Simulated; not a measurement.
# Preparing GaN (F-43m) as a host crystal

Before any defect goes in: GaN (F-43m) at rest, and how it screens a charge.

Calculated with an electronic-structure code; plane-wave PAW DFT, r2SCAN; relaxation of the host's cell and atoms; PAW set soft_1, in the first sound run; inputs show where later runs differ.

## 1. The starting structure

The structure is cubic, space group F-43m (No. 216). Conventional cell: a = 4.500 Å, b = 4.500 Å, c = 4.500 Å, α = 90.00°, β = 90.00°, γ = 90.00°. Nearest to Ga lie 4 N at 1.95 Å. Nearest to N lie 4 Ga at 1.95 Å. Farther neighbours and most contacts between anions are not listed.

## 2. Host cell relaxation

Cell and atoms are relaxed together, until forces and stress fall under their thresholds.

cell/input.yaml

```yaml
crystal:
  lattice:
    - [0.0, 2.25, 2.25]
    - [2.25, 0.0, 2.25]
    - [2.25, 2.25, 0.0]
  atoms:
    - { symbol: Ga, position: [0.0, 0.0, 0.0] }
    - { symbol: "N", position: [0.25, 0.25, 0.25] }
basis:
  ecutwfc: 500
  xc_grid: 2
hamiltonian:
  xc: r2scan
  pseudopotentials: { kind: paw, paw: { folder: soft_1 } }
kpoints:
  mp_grid: { grid: [11, 11, 11] }
scf:
  occupations: { method: fixed }
  max_iter: 100
relax:
  f_tol: 0.005
  max_steps: 60
  cell: {}
output:
  forces: true
  stress: true
checkpoint:
  write: "../cell.run"
  compress: false
  write_wavefunctions: false
  write_every: 100000
```

Command:

```sh
$ dft run input.yaml --threads 32 --pin off --max-ram 84787MiB --backend cuda --events-out ev --progress --plain --runs-dir out --max-vram 78GiB
```

Numbers of over 12 decimals in the logs are rounded to 6 here.

Log:

```text
[... repeated set-up lines and file paths are left out, and long positions are rounded to six places ...]
Engine: dft, aarch64-unknown-linux-gnu
Pseudopotentials: kind: paw
Pseudopotential: Ga, paw, valence charge 13, recommended cutoff 500 eV (meta_gga), soft_1/Ga.paw
Pseudopotential: N, paw, valence charge 5, recommended cutoff 500 eV (meta_gga), soft_1/N.paw
Functional definition: r2SCAN
  parameter k0 = 0.174
  parameter k1 = 0.065
  parameter a1 = 4.9479
  exchange = r2scan_x(k0 = k0, k1 = k1, a1 = a1)
  correlation = r2scan_c
[...]
Crystal: 2 atoms, lattice volume = 22.781 Å³
Basis set: ecut = 500 eV, 561 PW (Γ), exchange–correlation on 48×48×48 points (8 copies of the dense FFT grid, shifted against one another)
Bands: 13, of which v1, the nominal top of the filled ones, is band 9 counted from 1 (8 counted from 0)
Symmetry: 24 space group operations
Space group: F-43m (ITA 216), of the structure as read, at distance tolerance 2.8e-5 Å
k-points: 56 of 1331 (time reversal used)
Non-local potential: Ga, projectors of the file, l = 0: 2, l = 1: 2, l = 2: 3, l = 3: 1
Non-local potential: N, projectors of the file, l = 0: 2, l = 1: 2, l = 2: 1
PAW form: soft (Blöchl's): semilocal exchange-correlation on the pseudo side does not see the compensation charge
PAW frozen core: Ga, regenerated for the run's functional (the file was generated under x = pbe(κ = 0.804, μ = 0.219515), c = pbe(β = 0.066725))
PAW frozen core: N, regenerated for the run's functional (the file was generated under x = pbe(κ = 0.804, μ = 0.219515), c = pbe(β = 0.066725))
PAW one-centre angular grid: Ga, 590 points (default); XC on 160 Gauss nodes
PAW one-centre angular grid: N, 302 points (default); XC on 160 Gauss nodes
Initial density: superposition of atomic densities (chi_scale 0.1, normalization cell, long waves kept (reshape's long-wave potential 0.00 eV rms))
Initial wavefunctions: pseudopotential atomic-orbital guess
[...]
Functional: x = r2scan, c = r2scan; τ floored in thin density (d = 2e-4 eV/Å³)
SCF iter   1: F=—  HF=-4176.850838 eV  |Δ(HF+E_count)|=         —  Δρ=1.16e-1  dr2=2.45e0  dr2_τ=2.85e-1  Hψ=3283
preconditioner: auto → none  [insulator: Δε(μ)=2.736 eV  Ē_g=20.232 eV  n_scr=8 (ndim 8)  ℏωp=33.0 eV  f_vac=0.000  ε∞_Penn≈3.7]
SCF iter   2: F=—  HF=-4176.406544 eV  |Δ(HF+E_count)|=   4.44e-1  Δρ=5.47e-2  dr2=3.29e-1  dr2_τ=9.39e-2  Hψ=1903
[...]
SCF iter   8: F=-4176.376178 eV  HF=-4176.376178 eV  |Δ(HF+E_count)|=   2.96e-8  Δρ=2.91e-6  dr2=1.42e-9  dr2_τ=2.10e-11  Hψ=2371
SCF 1 converged in 8 iterations: F = -4176.376178 eV  dr2 = 1.42e-9
  greatest PAW one-centre occupation: 0.994 electrons in one spin orbital (limit 2), on the Ga atom at site 0 (counted from 0), in its partial waves of l = 2
relax step   1: F+E_penalty+E_count = -4176.37617796 eV  Δ(F+E_penalty+E_count) = +0.000e0 eV  max|allowed force component| = 1.503e-17 eV/Å  Δτ_max = 0.0000 Å  P = -0.240 GPa  Ω = 22.781 Å³  (8 SCF iters, dr2 threshold 1.00e-7 eV, accepted)
[... the SCF cycles and remarks between the steps are left out from here to the last step ...]
relax step   2: F+E_penalty+E_count = -4176.37620703 eV  Δ(F+E_penalty+E_count) = -2.906e-5 eV  max|allowed force component| = 2.718e-17 eV/Å  Δτ_max = 0.0000 Å  P = -0.091 GPa  Ω = 22.764 Å³  energy of the carried Pulay correction = +1.138e-5 eV  (2 SCF iters, dr2 threshold 1.44e-7 eV, accepted)
relax step   3: F+E_penalty+E_count = -4176.37621717 eV  Δ(F+E_penalty+E_count) = -1.014e-5 eV  max|allowed force component| = 3.527e-17 eV/Å  Δτ_max = 0.0000 Å  P = -0.004 GPa  Ω = 22.754 Å³  energy of the carried Pulay correction = +1.833e-5 eV  (3 SCF iters, dr2 threshold 2.07e-8 eV, accepted)
[...]
iter 1 solved again at ethr=1.13e-8 eV; its pass at ethr=3.10e-3 eV (dr2=2.03e-6 eV) is discarded
SCF iter   1: F=—  HF=-4176.376189 eV  |Δ(HF+E_count)|=         —  Δρ=1.07e-5  dr2=1.35e-8  dr2_τ=3.57e-9  Hψ=5459
[...]
SCF iter   2: F=—  HF=-4176.376189 eV  |Δ(HF+E_count)|=   8.30e-9  Δρ=6.33e-6  dr2=3.30e-9  dr2_τ=3.81e-10  Hψ=1232
SCF iter   3: F=—  HF=-4176.376189 eV  |Δ(HF+E_count)|=   3.88e-9  Δρ=1.80e-6  dr2=8.24e-10  dr2_τ=1.18e-10  Hψ=1236
SCF iter   4: F=-4176.376189 eV  HF=-4176.376189 eV  |Δ(HF+E_count)|=  2.18e-10  Δρ=2.21e-7  dr2=1.02e-11  dr2_τ=1.31e-12  Hψ=4271
SCF 4 converged in 4 iterations: F = -4176.376189 eV  dr2 = 1.02e-11
relax step   4: F+E_penalty+E_count = -4176.37618948 eV  Δ(F+E_penalty+E_count) = +2.769e-5 eV  max|allowed force component| = 1.850e-17 eV/Å  Δτ_max = 0.0000 Å  P = -0.004 GPa  Ω = 22.754 Å³  stress off target by 4.20e-3 GPa  SCF on the basis re-selected at this cell (its energy is not comparable with the rows above)  (4 SCF iters)
basis re-selected at this cell: Δ(F+E_penalty+E_count) = +2.769e-5 eV, ΔP = -0.000 GPa vs the last step (what re-selecting the basis moved, of the pressure what is left beyond the Pulay correction that the steps carried, after the strain that the cell walked [...]
SCF converged after 4 iterations
Free energy (F): -4176.376189 eV
Harris-Foulkes:  -4176.376189 eV  (|F-HF|=9.09e-12)
Internal energy: -4176.376189 eV  (E = F + TS)
E sigma→0 (E₀):  -4176.376189 eV
Fermi energy:    9.449697 eV
--- Per-component energies (eV) ---
  E_band       = -15.183438
  E_kinetic    = 240.485313
  E_local      = -1412.518153  (includes V_loc(G=0)·N_el)
  E_nonlocal   = -53.044822
  E_hartree    = 897.212119
  E_xc         = -115.858196
  E_vxc        = -140.032313  (∫ρ·V_xc dr)
  E_paw        = -2141.426737  (= ΣΔE_a)
  E_vpaw       = -452.136538  (= ΣTr[D̂ρ^β])
  E_aug_tail   = 0.000016  (compensation charges beyond the density's cutoff)
  E_vtau       = 7.638777  (kinetic-family band-sum trace: ∫τ·v_τ [+ j·A + Jᵃ·Aᵃ] dr)
  E_ewald      = -1590.543099
  E_core_change = -0.682630  (= ΣΔE_core)
  E_smearing   = -0.000000  (= −TS)
  E_closure    = -0.000000  (closes the sum)
  Σ components = -4176.376189   (vs F -4176.376189, Δ=0.00e0)
--- Forces (eV/Å), atoms counted from 1 ---
  atom   1  Ga    -0.00000000     0.00000000     0.00000000
  atom   2  N     -0.00000000     0.00000000     0.00000000
  max |Σ_I F_I| component: 1.48e-16 eV/Å
--- Stress (GPa, compression-positive) ---
       -0.004197      -0.000000       0.000000
        0.000000      -0.004197       0.000000
        0.000000       0.000000      -0.004197
  P = ⅓ Tr σ = -0.0042 GPa (-0.042 kbar)
--- Band table (eV; the first three rows and the last of 56) ---
  k-point 0: bands = ["-7.3322", "-4.4326", "-4.4326", "-4.4326", [... 5 left out ...] "11.6181", "20.5163", "20.5163", "20.5163"]
  k-point 1: bands = ["-7.2401", "-4.4206", "-4.4206", "-4.3993", [... 5 left out ...] "12.3576", "20.0885", "20.6613", "20.6613"]
  [... further k-points left out ...]
--- Relaxed structure (3 steps of the walk, 3 accepted, 1 SCFs on fresh bases) ---
  F+E_penalty+E_count = -4176.37618948 eV   max|allowed force component| = 1.850e-17 eV/Å   (the final SCF, on the basis selected at the relaxed cell)
  cell:  # Å, volume = 22.7538 Å³
    - [0, 2.249097, 2.249097]
    - [2.249097, 0, 2.249097]
    - [2.249097, 2.249097, 0]
  atoms:
    - { symbol: Ga, position: [0, 0, 0] }
    - { symbol: N, position: [0.25, 0.25, 0.25] }
```

Elapsed: 2 s, on 1 × NVIDIA GB200 with 32 threads of Arm Neoverse V2, shared host; peak memory 1 GiB.

Little changed from the start: no atom moved by 0.005 Å and no cell edge by 0.1 %.

This step gave:

| Item | Value |
| --- | --- |
| pressure | -0.004197 GPa |

## 3. Dielectric tensors of the host

The response to a uniform electric field gives the electronic dielectric tensor.

This step: plane-wave PAW DFPT, PBEsol; dielectric tensors, Born charges and zone-centre modes of the host; PAW set soft_1.

eps/input.yaml

```yaml
crystal:
  lattice:
    - [0.0, 2.2490969496, 2.2490969496]
    - [2.2490969496, 0.0, 2.2490969496]
    - [2.2490969496, 2.2490969496, 0.0]
  atoms:
    - { symbol: Ga, position: [0.0, 0.0, 0.0] }
    - { symbol: "N", position: [0.25, 0.25, 0.25] }
basis:
  ecutwfc: 420
hamiltonian:
  xc: pbesol
  pseudopotentials: { kind: paw, paw: { folder: soft_1 }, xc_functional: pbe }
kpoints:
  mp_grid: { grid: [9, 9, 9] }
scf:
  occupations: { method: fixed }
  max_iter: 100
phonons:
  method: dfpt
  dielectric: true
  rigid_motions: translations
```

Log:

```text
[...]
device memory: the entry about to start is reckoned to put 1.5 GiB on a device that reports 182.5 GiB free (of which the cap on the GPU budget leaves the run 78.0 GiB)
GPU FFT provider: cuFFT
GPU libraries: cuBLAS 13.8.1, cuFFT 12.4.0, cuSOLVER 12.3.2
GPU matrix products: emulated (plane waves: as basis.precision tells), large ones in fixed point in workspaces of 1.00 GiB
Crystal: 2 atoms, lattice volume = 22.754 Å³
Basis set: ecut = 420 eV, 459 PW (Γ), exchange–correlation on 48×48×48 points (8 copies of the dense FFT grid, shifted against one another)
Bands: 13, of which v1, the nominal top of the filled ones, is band 9 counted from 1 (8 counted from 0)
Symmetry: 24 space group operations
k-points: 125 of 729 (irreducible under 4 space group operations, time reversal used)
[...]
GPU buffer pool allocated for 13824 grid points (all kernels)
GPU transforms: local potential and band sums: pruned to the plane-wave sphere, on 24×24×24
[...]
SCF iter   1: F=—  HF=-4123.408776 eV  |Δ(HF+E_count)|=         —  Δρ=1.04e-1  dr2=2.08e0  Hψ=7531
[...]
SCF iter   8: F=-4122.838173 eV  HF=-4122.838173 eV  |Δ(HF+E_count)|=   3.59e-9  Δρ=5.95e-7  dr2=5.68e-11  Hψ=10511
SCF 1 converged in 8 iterations: F = -4122.838173 eV  dr2 = 5.68e-11
[...]
the response reads at least the filled bands of the reference SCF and the lowest empty band at each k-point, and that SCF's band table does not vouch for those bands. The notice of the band table in this run's record says why
NSCF: frozen V_eff on 1 k-points
[...]
DFPT response loops at Γ: preconditioner auto → none (the input reference at scf.mixing.eps_inf says where Resta's filter doesn't serve); β = 0.50; Broyden in place of MSR1
── the response to a field inside a basis, on 10×10×10 k-points: an SCF that follows is theirs, and a resumed run solves both again ──
Bands: 10, of which v1, the nominal top of the filled ones, is band 9 counted from 1 (8 counted from 0)
k-points: 110 of 1000 (irreducible under 6 space group operations, time reversal used)
[...]
Eigensolver: Dense (110 Hₖ)
SCF iter   1: F=—  HF=-4122.839460 eV  |Δ(HF+E_count)|=         —  Δρ=3.97e-4  dr2=8.67e-6
[...]
SCF iter   4: F=-4122.839461 eV  HF=-4122.839461 eV  |Δ(HF+E_count)|=   9.26e-7  Δρ=1.64e-5  dr2=4.27e-8
SCF 1 converged in 4 iterations: F = -4122.839461 eV  dr2 = 4.27e-8
[...]
WARN: field response: ε∞ stands inside a basis, on 10×10×10 points; [...]
SCF converged after 8 iterations
Free energy (F): -4122.838173 eV
[...]
Internal energy: -4122.838173 eV  (E = F + TS)
E sigma→0 (E₀):  -4122.838173 eV
Fermi energy:    9.587062 eV
[...]
--- Band table (eV; the first three rows and the last of 125) ---
[...]
[... further k-points left out ...]
--- Phonons (Γ-DFPT): 2 representative perturbations + reference, on 125 of 729 k-points (Σ response iterations 11) ---
  k mesh reduced under 4 symmetry operations, with k and −k counted as one. Each operation leaves every solved perturbation unchanged. A smaller set is not considered because the run solves the response to a homogeneous field
  ASR residual: 2.547e-4 → 0.000e0 eV/Å²; symmetrization residual: 4.157e-8 eV/Å²
  ASR residual per site (eV/Å²): 2.55e-4 1.61e-4
  Γ frequencies (cm⁻¹): 0.00 0.00 0.00 536.12 536.12 536.12
  ε∞ (high-frequency dielectric tensor):
        6.002980     0.000000    -0.000000
        0.000000     6.002980     0.000000
       -0.000000     0.000000     6.002980
  ε⁰ (static dielectric tensor: ions relaxed, cell fixed):
       10.559927    -0.000000     0.000000
       -0.000000    10.559927     0.000000
        0.000000     0.000000    10.559927
  ε⁰ − ε∞ (ionic part):
        4.556946    -0.000000     0.000000
       -0.000000     4.556946     0.000000
        0.000000     0.000000     4.556946
  softest optical mode at Γ: 536.12 cm⁻¹; the repairs (sum rule, projections) moved no ω² at Γ by more than (1.77 cm⁻¹)²
  Born effective charges Z* (e; rows j = field, columns β = displacement):
    site 0:
         2.65786   -0.00000    0.00000
        -0.00000    2.65786    0.00000
         0.00000    0.00000    2.65786
    site 1:
        -2.65786    0.00000   -0.00000
         0.00000   -2.65786   -0.00000
        -0.00000   -0.00000   -2.65786
  Z* charge neutrality: 3.398e-5 e pre-enforcement
  solved inside a basis spanned on kpoints, on 10×10×10 k-points, its susceptibility summed on 14×14×14: ε∞ is read to err by 1.8e-2, Z* by 1.4e-2 e (field_mesh: kpoints solves on kpoints); Z* is corrected for what the basis lacks
  optical modes at Γ without the LO–TO term, one row a degenerate level:
      ω (cm⁻¹)  modes    IR ((D/Å)²/amu)
        536.12      3            41.9187
  optical modes at Γ + LO–TO along q̂ = [1.0000, 0.0000, 0.0000]:
      ω (cm⁻¹)  modes    IR ((D/Å)²/amu)
        536.12      2            27.9458
        711.06      1            13.9729
  optical modes at Γ + LO–TO along q̂ = [0.0000, 1.0000, 0.0000]:
      ω (cm⁻¹)  modes    IR ((D/Å)²/amu)
        536.12      2            27.9458
        711.06      1            13.9729
  optical modes at Γ + LO–TO along q̂ = [0.0000, 0.0000, 1.0000]:
      ω (cm⁻¹)  modes    IR ((D/Å)²/amu)
        536.12      2            27.9458
        711.06      1            13.9729
```

It took 5.3 s on 1 × NVIDIA GB200 with 32 threads; peak memory 1.5 GiB.

Electronic dielectric tensor:

```
6.00 0.00 0.00
0.00 6.00 0.00
0.00 0.00 6.00
```

Static dielectric tensor:

```
10.56  0.00  0.00
 0.00 10.56  0.00
 0.00  0.00 10.56
```

The electronic dielectric tensor is isotropic, 6.00. The static dielectric tensor is isotropic, 10.56.

## 4. Host on a dense mesh

This step: plane-wave PAW DFT, r2SCAN; single point of the defect-free host, a test of the k-point sampling; PAW set soft_1.

dense/input.yaml

```yaml
crystal:
  lattice:
    - [0.0, 2.2490969496, 2.2490969496]
    - [2.2490969496, 0.0, 2.2490969496]
    - [2.2490969496, 2.2490969496, 0.0]
  atoms:
    - { symbol: Ga, position: [0.0, 0.0, 0.0] }
    - { symbol: "N", position: [0.25, 0.25, 0.25] }
basis:
  ecutwfc: 500
  xc_grid: 2
hamiltonian:
  xc: r2scan
  pseudopotentials: { kind: paw, paw: { folder: soft_1 } }
kpoints:
  mp_grid: { grid: [11, 11, 11] }
scf:
  occupations: { method: fermi_dirac, width: 0.01 }
  max_iter: 100
  lower_state_search: "off"
checkpoint:
  write: "../dense.run"
  compress: false
  write_wavefunctions: false
  write_every: 100000
```

Log:

```text
[...]
GPU FFT provider: cuFFT
GPU libraries: cuBLAS 13.8.1, cuFFT 12.4.0, cuSOLVER 12.3.2
[...]
Crystal: 2 atoms, lattice volume = 22.754 Å³
Basis set: ecut = 500 eV, 561 PW (Γ), exchange–correlation on 48×48×48 points (8 copies of the dense FFT grid, shifted against one another)
Bands: 13, of which v1, the nominal top of the filled ones, is band 9 counted from 1 (8 counted from 0)
Symmetry: 24 space group operations
[...]
k-points: 56 of 1331 (time reversal used)
[...]
GPU buffer pool allocated for 13824 grid points (all kernels)
[...]
SCF iter   1: F=-4175.490174 eV  HF=-4176.851803 eV  |Δ(HF+E_count)|=         —  Δρ=1.16e-1  dr2=2.46e0  dr2_τ=2.86e-1  Hψ=3915
[...]
SCF iter   8: F=-4176.376189 eV  HF=-4176.376189 eV  |Δ(HF+E_count)|=   3.16e-8  Δρ=2.79e-6  dr2=1.26e-9  dr2_τ=1.79e-11  Hψ=1502
SCF 1 converged in 8 iterations: F = -4176.376189 eV  dr2 = 1.26e-9
[...]
SCF converged after 8 iterations
Free energy (F): -4176.376189 eV
[...]
Internal energy: -4176.376189 eV  (E = F + TS)
E sigma→0 (E₀):  -4176.376189 eV
Fermi energy:    10.539345 eV
[...]
```

The job ended after 0.97 s (1 × NVIDIA GB200 with 32 threads; peak memory 1 GiB; 2 s of CPU time).

(Continued in part 2 of 2.)

[Logs are printed without paths, hosts, clocks, repeated set-up lines and the standing remarks that a program may print on its own settings, such as how far it seeks lower states.]

[Hosts, paths, dates, database ids (printed as entryN), source tags and the programs' standing remarks are cut or masked in the printed files.]

[Runs of the host that timed out are not shown.]

[For some hosts the program warned that the k-mesh of the response run may be too coarse for force constants and the static dielectric constant; such warnings are not always shown.]
